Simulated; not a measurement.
**How little is enough? Convergence of the optics of MgTe**

Numerical settings are varied one series at a time, to find where the response of MgTe stops changing and what that costs.

Main program and level: unnamed code; DFT, PBE, plane-wave PAW, default files, scalar-relativistic, independent-particle optical response without local fields.

In doubt: the program warns that the response may not be converged on this k-mesh (in some of the runs), which bears on dielectric and field responses.

**1. The starting structure**

Symmetry: P6_3mc, No. 186, hexagonal system. The conventional cell has a = 4.520 Å, b = 4.520 Å, c = 7.330 Å, α = 90.00°, β = 90.00°, γ = 120.00°. Nearest to Te lie 4 Mg at 2.74 to 2.82 Å. Mg has 4 Te at 2.74 to 2.82 Å nearest. Farther neighbours and most contacts between anions are not listed.

**2. Ground state and bands**

The self-consistent density comes first; it also tells whether there is a gap, which decides the occupations and the need for a Drude term.

File input.yaml:

```yaml
crystal:
  lattice:
    - [4.52, 0.0, 0.0]
    - [-2.26, 3.9144348251, 0.0]
    - [0.0, 0.0, 7.33]
  atoms:
    - { symbol: Te, position: [0.6666666667, 0.3333333333, 0.885] }
    - { symbol: Te, position: [0.3333333333, 0.6666666667, 0.385] }
    - { symbol: Mg, position: [0.6666666667, 0.3333333333, 0.5] }
    - { symbol: Mg, position: [0.3333333333, 0.6666666667, 0.0] }
kpoints:
  mp_grid: { grid: [6, 6, 3] }
  band_path:
    path:
      - [[0.0, 0.0, 0.0], [0.5, 0.0, 0.0], [0.33333333, 0.33333333, 0.0], [0.0, 0.0, 0.0], [0.0, 0.0, 0.5], [0.5, 0.0, 0.5], [0.33333333, 0.33333333, 0.5], [0.0, 0.0, 0.5]]
      - [[0.5, 0.0, 0.5], [0.5, 0.0, 0.0]]
      - [[0.33333333, 0.33333333, 0.0], [0.33333333, 0.33333333, 0.5]]
    npoints: 5
scf:
  occupations: { method: fermi_dirac, width: 0.05 }
  n_extra_bands: 8
hamiltonian:
  xc: pbe
  pseudopotentials: { kind: paw }
output:
  forces: true
  stress: true
  populations: true
  write_bands: true
```

On the command line:

```bash
$ dft run input.yaml --threads 4 --pin off --max-ram 8192MiB --backend cpu --events-out ev --progress --plain --runs-dir out
```

What it wrote:

```text
[...]
Crystal: 4 atoms, lattice volume = 129.691 Å³
Basis set: ecut = 420 eV, 2539 PW (Γ), exchange–correlation on 64×64×100 points (8 copies of the dense FFT grid, shifted against one another)
Bands: 34, of which v1, the nominal top of the filled ones, is band 26 counted from 1 (25 counted from 0)
[...]
Space group: P63mc (ITA 186), of the structure as read, at distance tolerance 5.1e-5 Å
k-points: 14 of 108 (time reversal used)
[...]
preconditioner: auto → Resta (q_TF=auto, 2.343 Å⁻¹)  ε∞=3.0  [insulator: Δε(μ)=2.552 eV  Ē_g=9.287 eV  σ=0.050 eV  W_gap=1.00  n_scr=22 (ndim 8)  ℏωp=13.0 eV  f_vac=0.097  D(μ)=0.00/eV (n_scr^D=0)  ε∞_Penn≈3.0]
[...]
SCF 1 converged in 6 iterations: F = -17810.976780 eV  dr2 = 2.27e-8
[...]
SCF converged after 6 iterations
Free energy (F): -17810.976780 eV
[...]
Fermi energy:    6.110063 eV
[...]
```

Run time: 3.7 s. Hardware: 4 threads of Arm Neoverse V2, shared host; peak memory 0.46 GiB; 14 s of CPU time.

There is a gap, 2.56 eV on the path, so no carriers' term is needed. The cell is left with a pressure of 2.4 GPa and forces up to 0.23 eV/Å, as it stands unrelaxed at this level.

**3. Spectrum**

With the density converged, the vertical transitions are summed over the zone.

input.yaml, the sections that differ from step 2:

```yaml
kpoints:
  mp_grid: { grid: [6, 6, 3] }
scf:
  occupations: { method: fixed }
output:
  optics:
    e_range: [0, 15]
    de: 0.05
    sigma: 0.15
    nscf_kmesh: { grid: [9, 9, 5] }
    bands: { spectra_wanted_up_to: 15 }
# crystal, hamiltonian: as in step 2
```

What it wrote:

```text
[...]
Crystal: 4 atoms, lattice volume = 129.691 Å³
Basis set: ecut = 420 eV, 2539 PW (Γ)
Bands: 32, of which v1, the nominal top of the filled ones, is band 26 counted from 1 (25 counted from 0)
[...]
k-points: 14 of 108 (time reversal used)
[...]
SCF 1 converged in 10 iterations: F = -17810.976778 eV  dr2 = 1.52e-12
[...]
SCF converged after 10 iterations
Free energy (F): -17810.976778 eV
[...]
Fermi energy:    4.819026 eV
[...]
(head of the table of spectra)
# eps_inf(xx yy zz) = 6.029374 6.029374 6.170393
# eps_inf_bands = all
# eps_inf_summed_bands(xx yy zz) = 5.972603 5.972603 6.113020
# eps_inf_completed(xx yy zz) = 6.029374 6.029374 6.170393
# k_sum = mesh_cells
# eps2_relative_error = 0.0007
# eps_inf_relative_error = 0.0037
# f_sum_n_eff(xx yy zz) = 23.238733 23.238733 23.129853 of n_electrons = 52.000000
# f_sum_n_eff_momentum_only(xx yy zz) = 15.447381 15.447381 15.401117
# n_bands = 68
# n_bands_set_by = photon_energy
# valid_up_to_ev = 22.361899
# evaluated_top_ev = 100.800000
# all_electron_strengths = true
# band_completion = completed
# lanczos_steps = 7
# wanted_up_to_ev = 15.000000
# change_inside_cells = 0.0003 (estimated)
```

The job ended after 62 s (4 threads; peak memory 1.3 GiB; 4.1 min of CPU time).

The Im ε has structure finer than the step of the table below, so its rows give means over 0.5 eV, whole bins alone (the curve runs from 0 to 15 eV). Peaks (eV: height): E ∥ x or y 4.55: 20.0; E ∥ z 4.45: 18.0, 5.20: 12.9.

Table of Im ε by photon energy; means over each step:

| photon energy (eV) | E ∥ x or y | E ∥ z |
| --- | --- | --- |
| 2.0 | 0 | 2.7e-5 |
| 2.5 | 0.0421 | 0.176 |
| 3.0 | 0.619 | 0.902 |
| 3.5 | 1.63 | 1.88 |
| 4.0 | 6.94 | 10.5 |
| 4.5 | 16.9 | 15.5 |
| 5.0 | 11.4 | 10.8 |
| 5.5 | 10.2 | 10.5 |
| 6.0 | 8.87 | 8.10 |
| 6.5 | 7.26 | 6.67 |
| 7.0 | 5.18 | 4.90 |
| 7.5 | 3.53 | 3.57 |
| 8.0 | 2.76 | 2.76 |
| 8.5 | 1.93 | 1.78 |
| 9.0 | 1.43 | 1.34 |
| 9.5 | 1.10 | 1.12 |
| 10.0 | 0.867 | 0.907 |
| 10.5 | 0.670 | 0.740 |
| 11.0 | 0.517 | 0.595 |
| 11.5 | 0.441 | 0.527 |
| 12.0 | 0.417 | 0.450 |
| 12.5 | 0.465 | 0.415 |
| 13.0 | 0.473 | 0.376 |
| 13.5 | 0.389 | 0.346 |
| 14.0 | 0.324 | 0.319 |
| 14.5 | 0.381 | 0.342 |

**4. K-mesh of the sum at mesh points**

A plain sum over mesh points converges slowly, because sharp features of the joint density of states are sampled at few places.

input.yaml, as its differences from that of step 3:

```diff
@@ -22,3 +22,4 @@
     sigma: 0.15
-    nscf_kmesh: { grid: [9, 9, 5] }
+    nscf_kmesh: { grid: [4, 4, 2] }
+    kdotp_interpolation: "off"
     bands: { spectra_wanted_up_to: 15 }
```

The other runs of the series differ from it in this setting alone.

| k-mesh of the sum at mesh points | electronic dielectric constant ε∞, mean over x, y and z (by symmetry where fewer were run) | against the last (%) | curve against the last (%) | time | memory (GiB) |
| --- | --- | --- | --- | --- | --- |
| 4×4×2 | 6.69 | +10.11 | 53.6 | 5 s | 0.49 |
| 5×5×3 | 6.345 | +4.43 | 34.5 | 6.3 s | 0.49 |
| 6×6×4 | 6.168 | +1.51 | 32.1 | 9.7 s | 0.52 |
| 9×9×5 | 6.084 | +0.13 | 16.4 | 16 s | 0.66 |
| 11×11×6 | 6.078 | +0.03 | 12.7 | 25 s | 0.91 |
| 15×15×8 | 6.076 | +0.00 | 0.0 | 50 s | 1.6 |

The curve's departure is the area between Im ε of a run and of the last, over the area under the last, as far as both reach. Times are for 4 threads of Arm Neoverse V2, shared host.

The Im ε, E ∥ x or y has structure finer than the step of the table below, so its rows give means over 0.5 eV, whole bins alone (the curve runs from 0 to 15 eV). Peaks (eV: height): 4×4×2 2.70: 6.54, 4.60: 39.0, 5.85: 11.9, 7.40: 7.97; 9×9×5 4.50: 21.1, 5.35: 14.2; 15×15×8 4.65: 19.0, 5.45: 11.2.

The runs together, line E ∥ x or y. Im ε, E ∥ x or y against photon energy; means over each step:

| photon energy (eV) | 4×4×2 | 9×9×5 | 15×15×8 |
| --- | --- | --- | --- |
| 2.0 | 0 | 0 | 0 |
| 2.5 | 2.22 | 0.176 | 0.0469 |
| 3.0 | 1.28 | 0.458 | 0.640 |
| 3.5 | 2.81 | 1.95 | 1.59 |
| 4.0 | 9.52 | 6.69 | 7.03 |
| 4.5 | 29.3 | 16.5 | 16.7 |
| 5.0 | 6.83 | 11.3 | 11.3 |
| 5.5 | 4.17 | 11.4 | 10.7 |
| 6.0 | 8.08 | 8.39 | 8.58 |
| 6.5 | 5.12 | 6.94 | 7.33 |
| 7.0 | 3.76 | 5.09 | 5.16 |
| 7.5 | 6.04 | 4.24 | 3.46 |
| 8.0 | 4.60 | 2.36 | 2.87 |
| 8.5 | 1.93 | 1.81 | 1.90 |
| 9.0 | 1.68 | 1.60 | 1.43 |
| 9.5 | 1.52 | 1.02 | 1.11 |
| 10.0 | 0.254 | 0.861 | 0.845 |
| 10.5 | 0.211 | 0.713 | 0.691 |
| 11.0 | 0.512 | 0.518 | 0.506 |
| 11.5 | 0.297 | 0.448 | 0.433 |
| 12.0 | 0.477 | 0.425 | 0.429 |
| 12.5 | 0.496 | 0.393 | 0.459 |
| 13.0 | 0.518 | 0.504 | 0.472 |
| 13.5 | 0.375 | 0.426 | 0.382 |
| 14.0 | 0.327 | 0.319 | 0.330 |
| 14.5 | 0.605 | 0.346 | 0.371 |

From 9×9×5 on, the result stays within 1 % of the last run, at 31 % of its time. The curve still moves by 13 % between the last two runs.

**5. K-mesh with k·p interpolation**

Interpolation inside the mesh's cells should converge on much coarser meshes.

input.yaml, as its differences from that of step 4:

```diff
@@ -22,4 +22,3 @@
     sigma: 0.15
-    nscf_kmesh: { grid: [4, 4, 2] }
-    kdotp_interpolation: "off"
+    nscf_kmesh: { grid: [3, 3, 2] }
     bands: { spectra_wanted_up_to: 15 }
```

The other runs of the series differ from it in this setting alone.

| k-mesh with k·p interpolation | electronic dielectric constant ε∞, mean over x, y and z (by symmetry where fewer were run) | against the last (%) | main peak (eV) | curve against the last (%) | time | memory (GiB) |
| --- | --- | --- | --- | --- | --- | --- |
| 3×3×2 | 6.079 | +0.05 | 4.57 | 0.4 | 13 s | 0.82 |
| 6×6×3 | 6.077 | +0.01 | 4.57 | 0.0 | 46 s | 0.98 |
| 6×6×4 | 6.077 | +0.01 | 4.57 | 0.0 | 60 s | 1.1 |
| 9×9×5 | 6.076 | +0.00 | 4.57 | 0.0 | 62 s | 1.3 |
| 12×12×7 | 6.076 | +0.00 | 4.57 | 0.0 | 83 s | 1.7 |

Times are for 4 threads of Arm Neoverse V2, shared host.

The runs together, line E ∥ x or y. The Im ε, E ∥ x or y by photon energy; read off at these points:

| photon energy (eV) | 3×3×2 | 6×6×4 | 12×12×7 |
| --- | --- | --- | --- |
| 2.0 | 0 | 0 | 0 |
| 2.5 | 0.00639 | 0.00557 | 0.00559 |
| 3.0 | 0.647 | 0.647 | 0.648 |
| 3.5 | 1.34 | 1.34 | 1.34 |
| 4.0 | 6.91 | 6.90 | 6.90 |
| 4.5 | 19.1 | 19.1 | 19.1 |
| 5.0 | 10.3 | 10.3 | 10.3 |
| 5.5 | 10.0 | 10.1 | 10.1 |
| 6.0 | 8.96 | 8.94 | 8.94 |
| 6.5 | 7.38 | 7.38 | 7.38 |
| 7.0 | 5.17 | 5.12 | 5.12 |
| 7.5 | 3.45 | 3.45 | 3.45 |
| 8.0 | 2.77 | 2.78 | 2.78 |
| 8.5 | 1.94 | 1.95 | 1.95 |
| 9.0 | 1.45 | 1.44 | 1.44 |
| 9.5 | 1.09 | 1.08 | 1.08 |
| 10.0 | 0.856 | 0.858 | 0.857 |
| 10.5 | 0.675 | 0.675 | 0.675 |
| 11.0 | 0.512 | 0.509 | 0.509 |
| 11.5 | 0.443 | 0.445 | 0.444 |
| 12.0 | 0.410 | 0.405 | 0.404 |
| 12.5 | 0.459 | 0.458 | 0.457 |
| 13.0 | 0.479 | 0.481 | 0.481 |
| 13.5 | 0.390 | 0.389 | 0.389 |
| 14.0 | 0.320 | 0.317 | 0.317 |
| 14.5 | 0.392 | 0.390 | 0.390 |
| 15.0 | 0.334 | 0.334 | 0.335 |

Even the cheapest run, 3×3×2, lies within 1 % of the last. The whole curve is within 5 % from 3×3×2 on.

**6. Number of bands**

Each empty band adds transitions at higher energy and a little to the static response.

input.yaml, as its differences from that of step 5:

```diff
@@ -22,3 +22,3 @@
     sigma: 0.15
-    nscf_kmesh: { grid: [3, 3, 2] }
-    bands: { spectra_wanted_up_to: 15 }
+    nscf_kmesh: { grid: [9, 9, 5] }
+    bands: { spectra_wanted_up_to: 6 }
```

The other runs of the series differ from it in this setting alone.

| number of bands | ε∞ from the summed bands alone | against the last (%) | main peak (eV) | time | memory (GiB) |
| --- | --- | --- | --- | --- | --- |
| 41 bands | 5.943 | -2.03 | 4.57 | 31 s | 1 |
| 52 bands | 5.995 | -1.17 | 4.57 | 44 s | 1.1 |
| 68 bands | 6.019 | -0.77 | 4.57 | 62 s | 1.3 |
| 105 bands | 6.053 | -0.22 | 4.57 | 1.8 min | 1.6 |
| 150 bands | 6.066 | +0.00 | 4.57 | 5.9 min | 1.8 |

Times are for 4 threads of Arm Neoverse V2, shared host.

The runs together, line E ∥ x or y. Im ε, E ∥ x or y, 41 bands = 68 bands = 150 bands against photon energy; read off at these points:

photon energy (eV), Im ε, E ∥ x or y, 41 bands = 68 bands = 150 bands and a bar:
```
     2.40        0.0 
     2.60        0.0 
     2.80        0.3 #
     3.00        0.6 #
     3.20        0.9 #
     3.40        1.1 ##
     3.60        1.9 ###
     3.80        4.2 ######
     4.00        6.9 ##########
     4.20        9.8 ###############
     4.40       15.8 ########################
     4.55       20.0 ##############################
     4.60       20.0 ##############################
     4.80       14.8 ######################
     5.00       10.3 ###############
     5.20       10.1 ###############
     5.40       10.7 ################
     5.60        9.7 ###############
     5.80        9.7 ###############
     6.00        8.9 #############
     6.20        7.9 ############
     6.40        7.4 ###########
     6.60        7.2 ###########
     6.80        6.2 #########
```

From 68 bands on, the result stays within 1 % of the last run, at 18 % of its time. With the program's estimate for the higher bands added, the runs give 6.076 to 6.078, so the estimate removes most of this error.

**7. Basis size**

The basis has to describe filled and empty states alike.

input.yaml, as its differences from that of step 6:

```diff
@@ -17,2 +17,4 @@
   pseudopotentials: { kind: paw }
+basis:
+  ecutwfc: 230.0
 output:
@@ -23,2 +25,2 @@
     nscf_kmesh: { grid: [9, 9, 5] }
-    bands: { spectra_wanted_up_to: 6 }
+    bands: { spectra_wanted_up_to: 15 }
```

The other runs of the series differ from it in this setting alone.

| basis size | electronic dielectric constant ε∞, mean over x, y and z (by symmetry where fewer were run) | against the last (%) | main peak (eV) | curve against the last (%) | time | memory (GiB) |
| --- | --- | --- | --- | --- | --- | --- |
| 230 eV | 6.061 | -0.26 | 4.58 | 1.3 | 45 s | 1.2 |
| 290 eV | 6.074 | -0.04 | 4.57 | 0.2 | 49 s | 1.2 |
| 360 eV | 6.076 | -0.01 | 4.57 | 0.0 | 55 s | 1.3 |
| 420 eV | 6.076 | -0.01 | 4.57 | 0.0 | 62 s | 1.3 |
| 520 eV | 6.077 | -0.00 | 4.57 | 0.0 | 72 s | 1.5 |
| 670 eV | 6.077 | +0.00 | 4.57 | 0.0 | 88 s | 1.7 |

Times are for 4 threads of Arm Neoverse V2, shared host.

Even the cheapest run, 230 eV, lies within 1 % of the last. The whole curve is within 5 % from 230 eV on.

**8. K-mesh of the static perturbation run**

This series holds local fields and the functional's kernel, unlike the sums above. Perturbation theory needs no empty bands, but the field response converges with the mesh more slowly than the energy.

input.yaml, the sections that differ from step 7:

```yaml
kpoints:
  mp_grid: { grid: [3, 3, 2] }
dielectric:
  field_mesh: kpoints
# crystal, scf, hamiltonian: as in step 7
# basis: removed
# output: removed
```

The other runs of the series differ from it in this setting alone.

| k-mesh of the static perturbation run | electronic dielectric constant ε∞, mean over x, y and z (by symmetry where fewer were run) | against the last (%) | time | memory (GiB) |
| --- | --- | --- | --- | --- |
| 3×3×2 | 5.062 | -8.17 | 4.8 s | 0.49 |
| 4×4×3 | 5.324 | -3.41 | 10 s | 0.59 |
| 6×6×3 | 5.459 | -0.98 | 20 s | 0.79 |
| 8×8×4 | 5.512 | +0.00 | 44 s | 1.3 |

Times are for 4 threads of Arm Neoverse V2, shared host.

From 6×6×3 on, the result stays within 1 % of the last run, at 45 % of its time.

**9. Outcome**

| Property | Result |
| --- | --- |
| k-mesh of the sum at mesh points | 9×9×5 (6.084, 16 s) |
| k-mesh with k·p interpolation | 3×3×2 (6.079, 13 s) |
| number of bands | 68 bands (6.019, 62 s) |
| basis size | 230 eV (6.061, 45 s) |
| k-mesh of the static perturbation run | 6×6×3 (5.459, 20 s) |

In words: Settings that hold the static response within 1 %: k-mesh of the sum at mesh points: 9×9×5; k-mesh of the static perturbation run: 6×6×3; number of bands (summed bands alone): 68 bands; basis size: 230 eV; k-mesh with k·p interpolation: 3×3×2. The static response is most sensitive to the k-mesh of the sum at mesh points, where the cheapest run is off by 10.1 %. For the whole curve within 5 %: k-mesh with k·p interpolation: 3×3×2; basis size: 230 eV. Converging each setting alone doesn't prove that they hold together. Convergence concerns the numerics only. In the base spectrum excitons and phonon-assisted transitions are missing, and so are local fields; PBE gaps are as a rule too small, which pulls the onset down and ε∞ up. In the base run ε includes the program's bounded estimate of what the bands above those summed add. Spin-orbit coupling is left out although heavy atoms are present.

[Logs are printed without paths, hosts, clocks, repeated set-up lines and the standing remarks that a program may print on its own settings, such as how far it seeks lower states.]

[Hosts, paths, dates, database ids (printed as entryN), source tags and the programs' standing remarks are cut or masked in the printed files.]
